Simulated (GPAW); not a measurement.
# A GW run on TiO2 (Anatase) in GPAW, with inputs changed

What do changed inputs do to GW on TiO2 (Anatase)?

Program: GPAW 26.7.0. Level of theory: LDA and many-body steps on it, plane waves. Results are calculated unless marked as measured.

### Step 1. Set-up

Symmetry: I4_1/amd, No. 141, tetragonal system. Conventional cell: a = 3.784 Å, b = 3.784 Å, c = 9.515 Å, α = 90.00°, β = 90.00°, γ = 90.00°. Ti has 6 O at 1.93 to 1.98 Å nearest. Nearest to O lie 3 Ti at 1.93 to 1.98 Å. Farther neighbours and most contacts between anions are not listed.

Structure file:

```
Ti O
1.0
    -1.89210    1.89210    4.75730
     1.89210   -1.89210    4.75730
     1.89210    1.89210   -4.75730
Ti O
2 4
Direct
  0.00000 0.00000 0.00000
  0.75000 0.25000 0.50000
  0.20810 0.20810 0.00000
  0.95810 0.45810 0.50000
  0.54190 0.04190 0.50000
  0.79190 0.79190 0.00000
```

The cell and positions come from the Crystallography Open Database and are kept as given unless a step says otherwise.

### Step 2. Base

This step: GPAW 26.7.0; G0W0 on LDA, plane waves, PAW.

Now the one-shot GW correction: screening in the RPA, then the self-energy of the levels asked for.

The input, run.py:

```python
import json
import numpy as np
from gpaw.mpi import world
from gpaw.response.g0w0 import G0W0

gw = G0W0('full.gpw',
    filename='gw',
    kpts=[0, 14, 26],
    bands=(22, 26),
    ecut=39,
    nbands=37,
    integrate_gamma='WS',
    ppa=True)
gw.calculate()
res = {mode: {k: v for k, v in r.items() if k != 'sigma_eskwn'}
       for mode, r in gw.all_results.items()}

if world.rank == 0:
    with open('result.json', 'w') as f:
        json.dump(res, f, default=lambda x: x.tolist())
```

On the command line:

```console
mpirun -n 8 gpaw python run.py
```

Numbers of over 12 decimals in the logs are rounded to 6 here.

Log:

```text
Using integrator: PointIntegrator
FrequencyGridDescriptor(from 0.000+0.000j to 0.000+27.211j eV, 2 points)
Nonperiodic BCs:  [False False False]
Using integrator: PointIntegrator
FrequencyGridDescriptor(from 0.000+0.000j to 0.000+27.211j eV, 2 points)
Nonperiodic BCs:  [False False False]
  ___  _ _ _
 |   || | | |
 | | || | | |
 |__ ||_____|
 |___|

BZ k-points: Symmetries present (total): 8

  [... matrices ...]
216 k-points: 6 x 6 x 6 Monkhorst-Pack grid + [1/12,1/12,1/12]
30 k-points in the irreducible part of the Brillouin zone
       k-points in crystal coordinates                weights
   0:     0.00000000    0.00000000    0.00000000          1/216
   1:     0.16666667   -0.16666667    0.00000000          4/216
   2:     0.16666667   -0.16666667    0.16666667          4/216
   3:     0.16666667    0.00000000    0.00000000          8/216
   4:     0.16666667    0.16666667   -0.16666667          2/216
   5:     0.33333333   -0.33333333    0.00000000          4/216
   6:     0.33333333   -0.33333333    0.16666667          8/216
   7:     0.33333333   -0.33333333    0.33333333          4/216
   8:     0.33333333   -0.16666667    0.00000000         16/216
   9:     0.33333333   -0.16666667    0.16666667          8/216
          ...
  29:     0.50000000    0.50000000    0.50000000          1/216

Distributing spins, k-points and bands (1 x 3 x 4) over 8 processes
Number of blocks: 1

Quasi particle states:
k-points (IBZ indices): [0, 14, 26]
Band range: (22, 26)
  [... matrices ...]
Computational parameters:
Plane wave cut-off: 39 eV
Number of bands: 37
Coulomb cutoff: None
Broadening: 0.1 eV

fxc modes: GW
Kernel: RPA
Using Godby-Needs plasmon-pole approximation:
  Fitting energy: i*E0, E0 = 1.000 Hartree
Summing all q:

Calculating screened Coulomb potential
No Coulomb truncation
FrequencyGridDescriptor(from 0.000+0.000j to 0.000+27.211j eV, 2 points)
Removing empty qpoint cache files...

Calculating chi0 body with:
    Ground state adapter containing:
    Number of spins: 1
    Number of kpoints: 216
    Number of irreducible kpoints: 30
    Number of completely occupied states: 24
    Number of partially occupied states: 24
    Occupied states memory: 12.0 M / cpu

    Linear response parametrization:
    q_c: [1.3877787807814457e-17, 1.3877787807814457e-17, 1.3877787807814457e-17]
    Number of frequency points: 2
    Planewave cutoff: 39.0
    Number of bands: 37
    Number of planewaves: 33
    Broadening (eta): 1e-06
    comm.size: 8
    kncomm.size: 8
    blockcomm.size: 1

    Memory estimate of potentially large arrays:
        chi0_wGG: 0.033234 M / cpu
Integrating chi0 body.

Symmetries of q_c:
    Direct symmetries (Uq -> q): 8
    Indirect symmetries (TUq -> q): 8
In total 16 allowed symmetries.

  [... matrices ...]
30 groups of equivalent kpoints. 86.111111% reduction.

Integral kind: response function
Integrating chi0 head and wings.

Symmetries of q_c:
    Direct symmetries (Uq -> q): 8
    Indirect symmetries (TUq -> q): 8
In total 16 allowed symmetries.

  [... matrices ...]
30 groups of equivalent kpoints. 86.111111% reduction.

Integral kind: response function wings

Calculating chi0 body with:
    Ground state adapter containing:
    Number of spins: 1
    Number of kpoints: 216
    Number of irreducible kpoints: 30
    Number of completely occupied states: 24
    Number of partially occupied states: 24
[... the further q-points ...]

Results:
f:      Occupation numbers
eps:     KS-eigenvalues [eV]
vxc:     KS vxc [eV]
exx:     Exact exchange [eV]
sigma:   Self-energies [eV]
dsigma:  Self-energy derivatives
Z:       Renormalization factors
qp:      QP-energies [eV]

k-point 0 (0): (0.000, 0.000, 0.000)                GW
band       f     eps     vxc     exx   sigma  dsigma       Z      qp
                                                                   GW
  22   1.000   3.269 -20.473 -25.149   5.033  -0.384   0.723   3.527
  23   1.000   3.269 -20.473 -25.149   5.033  -0.384   0.723   3.527
  24   0.000   5.783 -21.088 -13.060  -4.359  -0.339   0.747   8.522
  25   0.000   6.555 -22.466 -13.432  -5.066  -0.377   0.726   9.435

k-point 1 (14): (0.333, 0.333, -0.333)                GW
band       f     eps     vxc     exx   sigma  dsigma       Z      qp
                                                                   GW
  22   1.000   3.578 -21.465 -25.938   4.944  -0.361   0.735   3.923
  23   1.000   3.578 -21.465 -25.938   4.944  -0.361   0.735   3.923
[...]
k-point 2 (26): (0.500, 0.500, 0.000)                GW
band       f     eps     vxc     exx   sigma  dsigma       Z      qp
                                                                   GW
[...]
23   1.000   3.714 -21.090 -25.671   5.041  -0.370   0.730   4.050
  24   0.000   7.063 -23.044 -13.873  -5.143  -0.391   0.719   9.959
  25   0.000   7.063 -23.044 -13.873  -5.143  -0.391   0.719   9.959
```

Elapsed: 83 s, on 8 MPI ranks of Arm Neoverse V2, shared host; peak memory 5.5 GiB; 11 min of CPU time.

Numbers from this step:

```
G0W0 gap on the points computed              : 4.473 eV
least direct G0W0 gap on the computed points : 4.818 eV
Z at the valence top                         : 0.7298
Z at the conduction bottom                   : 0.7465
starting gap on the mesh                     : 2.069 eV
k of the valence top                         : 0.5, 0.5, 0
k of the conduction bottom                   : 0, 0, 0
```

The gap on the mesh goes from 2.07 eV to 4.47 eV, a correction of +2.40 eV.

### Step 3. Treatment of q = 0

run.py: that of step 2 with these lines changed.

```diff
@@ -9,5 +9,5 @@
     bands=(22, 26),
-    ecut=39,
-    nbands=37,
-    integrate_gamma='WS',
+    ecut=52,
+    nbands=58,
+    integrate_gamma='reciprocal',
     ppa=True)
```

On the command line:

```console
mpirun -n 8 gpaw python run.py
```

Log:

```text
Using integrator: PointIntegrator
FrequencyGridDescriptor(from 0.000+0.000j to 0.000+27.211j eV, 2 points)
Nonperiodic BCs:  [False False False]
Using integrator: PointIntegrator
FrequencyGridDescriptor(from 0.000+0.000j to 0.000+27.211j eV, 2 points)
Nonperiodic BCs:  [False False False]
  ___  _ _ _
 |   || | | |
 | | || | | |
 |__ ||_____|
 |___|

BZ k-points: Symmetries present (total): 8

  [... matrices ...]
216 k-points: 6 x 6 x 6 Monkhorst-Pack grid + [1/12,1/12,1/12]
30 k-points in the irreducible part of the Brillouin zone
       k-points in crystal coordinates                weights
   0:     0.00000000    0.00000000    0.00000000          1/216
   1:     0.16666667   -0.16666667    0.00000000          4/216
   2:     0.16666667   -0.16666667    0.16666667          4/216
[...]
9:     0.33333333   -0.16666667    0.16666667          8/216
          ...
  29:     0.50000000    0.50000000    0.50000000          1/216

Distributing spins, k-points and bands (1 x 3 x 4) over 8 processes
Number of blocks: 1

Quasi particle states:
k-points (IBZ indices): [0, 14, 26]
Band range: (22, 26)
  [... matrices ...]
Computational parameters:
Plane wave cut-off: 52 eV
Number of bands: 58
Coulomb cutoff: None
Broadening: 0.1 eV

fxc modes: GW
Kernel: RPA
Using Godby-Needs plasmon-pole approximation:
  Fitting energy: i*E0, E0 = 1.000 Hartree
Summing all q:

Calculating screened Coulomb potential
No Coulomb truncation
FrequencyGridDescriptor(from 0.000+0.000j to 0.000+27.211j eV, 2 points)
Removing empty qpoint cache files...

Calculating chi0 body with:
    Ground state adapter containing:
    Number of spins: 1
    Number of kpoints: 216
    Number of irreducible kpoints: 30
    Number of completely occupied states: 24
[...]
comm.size: 8
    kncomm.size: 8
    blockcomm.size: 1

    Memory estimate of potentially large arrays:
        chi0_wGG: 0.085724 M / cpu
Integrating chi0 body.

Symmetries of q_c:
    Direct symmetries (Uq -> q): 8
    Indirect symmetries (TUq -> q): 8
In total 16 allowed symmetries.

  [... matrices ...]
30 groups of equivalent kpoints. 86.111111% reduction.

Integral kind: response function
Integrating chi0 head and wings.

Symmetries of q_c:
    Direct symmetries (Uq -> q): 8
    Indirect symmetries (TUq -> q): 8
In total 16 allowed symmetries.

  [... matrices ...]
30 groups of equivalent kpoints. 86.111111% reduction.

Integral kind: response function wings

Calculating chi0 body with:
    Ground state adapter containing:
    Number of spins: 1
    Number of kpoints: 216
    Number of irreducible kpoints: 30
    Number of completely occupied states: 24
    Number of partially occupied states: 24
[... the further q-points ...]

Results:
f:      Occupation numbers
eps:     KS-eigenvalues [eV]
vxc:     KS vxc [eV]
exx:     Exact exchange [eV]
sigma:   Self-energies [eV]
dsigma:  Self-energy derivatives
Z:       Renormalization factors
qp:      QP-energies [eV]

k-point 0 (0): (0.000, 0.000, 0.000)                GW
band       f     eps     vxc     exx   sigma  dsigma       Z      qp
                                                                   GW
  22   1.000   3.269 -20.473 -25.149   5.013  -0.329   0.753   3.523
  23   1.000   3.269 -20.473 -25.149   5.014  -0.329   0.753   3.523
  24   0.000   5.783 -21.088 -13.060  -4.815  -0.290   0.775   8.274
[...]
k-point 1 (14): (0.333, 0.333, -0.333)                GW
band       f     eps     vxc     exx   sigma  dsigma       Z      qp
                                                                   GW
[...]
k-point 2 (26): (0.500, 0.500, 0.000)                GW
band       f     eps     vxc     exx   sigma  dsigma       Z      qp
                                                                   GW
[...]
24   0.000   7.063 -23.044 -13.873  -5.587  -0.326   0.754   9.766
  25   0.000   7.063 -23.044 -13.873  -5.587  -0.326   0.754   9.766
```

The job ended after 2.6 min (8 MPI ranks; peak memory 5.5 GiB).

This step gave:

```
G0W0 gap on the points computed              : 4.222 eV
least direct G0W0 gap on the computed points : 4.559 eV
Z at the valence top                         : 0.7561
Z at the conduction bottom                   : 0.7753
starting gap on the mesh                     : 2.069 eV
k of the valence top                         : 0.5, 0.5, 0
k of the conduction bottom                   : 0, 0, 0
```

Against G0W0 in GPAW (6×6×6 mesh, 37 bands, screening to 39 eV, Godby-Needs plasmon pole), the gap moves by −0.250 eV.

### Step 4. No empty band in the sums

run.py: that of step 3 with these lines changed.

```diff
@@ -10,4 +10,4 @@
     ecut=52,
-    nbands=58,
-    integrate_gamma='reciprocal',
+    nbands=24,
+    integrate_gamma='WS',
     ppa=True)
```

On the command line:

```console
mpirun -n 8 gpaw python run.py
```

Log:

```text
Using integrator: PointIntegrator
FrequencyGridDescriptor(from 0.000+0.000j to 0.000+27.211j eV, 2 points)
Nonperiodic BCs:  [False False False]
Using integrator: PointIntegrator
FrequencyGridDescriptor(from 0.000+0.000j to 0.000+27.211j eV, 2 points)
Nonperiodic BCs:  [False False False]
  ___  _ _ _
 |   || | | |
 | | || | | |
 |__ ||_____|
 |___|

BZ k-points: Symmetries present (total): 8

  [... matrices ...]
216 k-points: 6 x 6 x 6 Monkhorst-Pack grid + [1/12,1/12,1/12]
30 k-points in the irreducible part of the Brillouin zone
       k-points in crystal coordinates                weights
   0:     0.00000000    0.00000000    0.00000000          1/216
   1:     0.16666667   -0.16666667    0.00000000          4/216
   2:     0.16666667   -0.16666667    0.16666667          4/216
[...]
9:     0.33333333   -0.16666667    0.16666667          8/216
          ...
  29:     0.50000000    0.50000000    0.50000000          1/216

Distributing spins, k-points and bands (1 x 3 x 4) over 8 processes
Number of blocks: 1

Quasi particle states:
k-points (IBZ indices): [0, 14, 26]
Band range: (22, 26)
  [... matrices ...]
Computational parameters:
Plane wave cut-off: 52 eV
Number of bands: 24
Coulomb cutoff: None
Broadening: 0.1 eV

fxc modes: GW
Kernel: RPA
Using Godby-Needs plasmon-pole approximation:
  Fitting energy: i*E0, E0 = 1.000 Hartree
Summing all q:

Calculating screened Coulomb potential
No Coulomb truncation
FrequencyGridDescriptor(from 0.000+0.000j to 0.000+27.211j eV, 2 points)
Removing empty qpoint cache files...

Calculating chi0 body with:
    Ground state adapter containing:
    Number of spins: 1
    Number of kpoints: 216
    Number of irreducible kpoints: 30
    Number of completely occupied states: 24
[...]
comm.size: 8
    kncomm.size: 8
    blockcomm.size: 1

    Memory estimate of potentially large arrays:
        chi0_wGG: 0.085724 M / cpu
Integrating chi0 body.

Symmetries of q_c:
    Direct symmetries (Uq -> q): 8
    Indirect symmetries (TUq -> q): 8
In total 16 allowed symmetries.

  [... matrices ...]
30 groups of equivalent kpoints. 86.111111% reduction.

Integral kind: response function
Integrating chi0 head and wings.

Symmetries of q_c:
    Direct symmetries (Uq -> q): 8
    Indirect symmetries (TUq -> q): 8
In total 16 allowed symmetries.

  [... matrices ...]
30 groups of equivalent kpoints. 86.111111% reduction.

Integral kind: response function wings

Calculating chi0 body with:
    Ground state adapter containing:
    Number of spins: 1
    Number of kpoints: 216
    Number of irreducible kpoints: 30
    Number of completely occupied states: 24
    Number of partially occupied states: 24
[... the further q-points ...]

Results:
f:      Occupation numbers
eps:     KS-eigenvalues [eV]
vxc:     KS vxc [eV]
exx:     Exact exchange [eV]
sigma:   Self-energies [eV]
dsigma:  Self-energy derivatives
Z:       Renormalization factors
qp:      QP-energies [eV]

k-point 0 (0): (0.000, 0.000, 0.000)                GW
band       f     eps     vxc     exx   sigma  dsigma       Z      qp
                                                                   GW
  22   1.000   3.269 -20.473 -25.149     nan     nan     nan     nan
  23   1.000   3.269 -20.473 -25.149     nan     nan     nan     nan
  24   0.000   5.783 -21.088 -13.060     nan     nan     nan     nan
[...]
k-point 1 (14): (0.333, 0.333, -0.333)                GW
band       f     eps     vxc     exx   sigma  dsigma       Z      qp
                                                                   GW
[...]
k-point 2 (26): (0.500, 0.500, 0.000)                GW
band       f     eps     vxc     exx   sigma  dsigma       Z      qp
                                                                   GW
[...]
24   0.000   7.063 -23.044 -13.873     nan     nan     nan     nan
  25   0.000   7.063 -23.044 -13.873     nan     nan     nan     nan
```

It took 40 s on 8 MPI ranks; peak memory 5.5 GiB.

The run ended normally, though the input holds a fault or crude settings.

The fault put into this input: no empty band in the sums.

### Step 5. The runs together

Times are wall times on 8 MPI ranks of Arm Neoverse V2, shared host, good to a factor of about two.

```
               run   mesh  bands  screening cutoff (eV)  DFT gap (eV)  gap on the mesh (eV)  direct (eV)     time
              base  6×6×6     37                     39         2.069                 4.473        4.818     83 s
treatment of q = 0  6×6×6     58                     52         2.069                 4.222        4.559  2.6 min
```

### Step 6. Results

| Property | Result |
| --- | --- |
| base | 4.473 eV |
| treatment of q = 0 | 4.222 eV |
| known limits | not at the basis limit |

What this shows: Treatment of q = 0: −0.250 eV against base (keys changed: ecut_chi, nbands and integrate_gamma; the shift is their joint effect). Bands and cutoff are finite, so the gap is not at the basis limit. The miss can reach some tenths of an eV and take either sign; the mesh is an error of its own. These stock PAW sets were not made for GW. In the G0W0 runs levels were corrected at 3 k points alone, so a gap called «on the mesh» is the least over those, and an edge elsewhere would be missed.

[Paths, hosts, dates, memory and timing lines, banners, echoed tables and standing remarks are left out of the program output.]

[Logs are printed without paths, hosts, clocks, repeated set-up lines and the standing remarks that a program may print on its own settings, such as how far it seeks lower states.]

[Runs of the session that timed out or met a known fault of the program may be left out.]

[Hosts, paths, dates, database ids (printed as entryN), source tags and the programs' standing remarks are cut or masked in the printed files.]
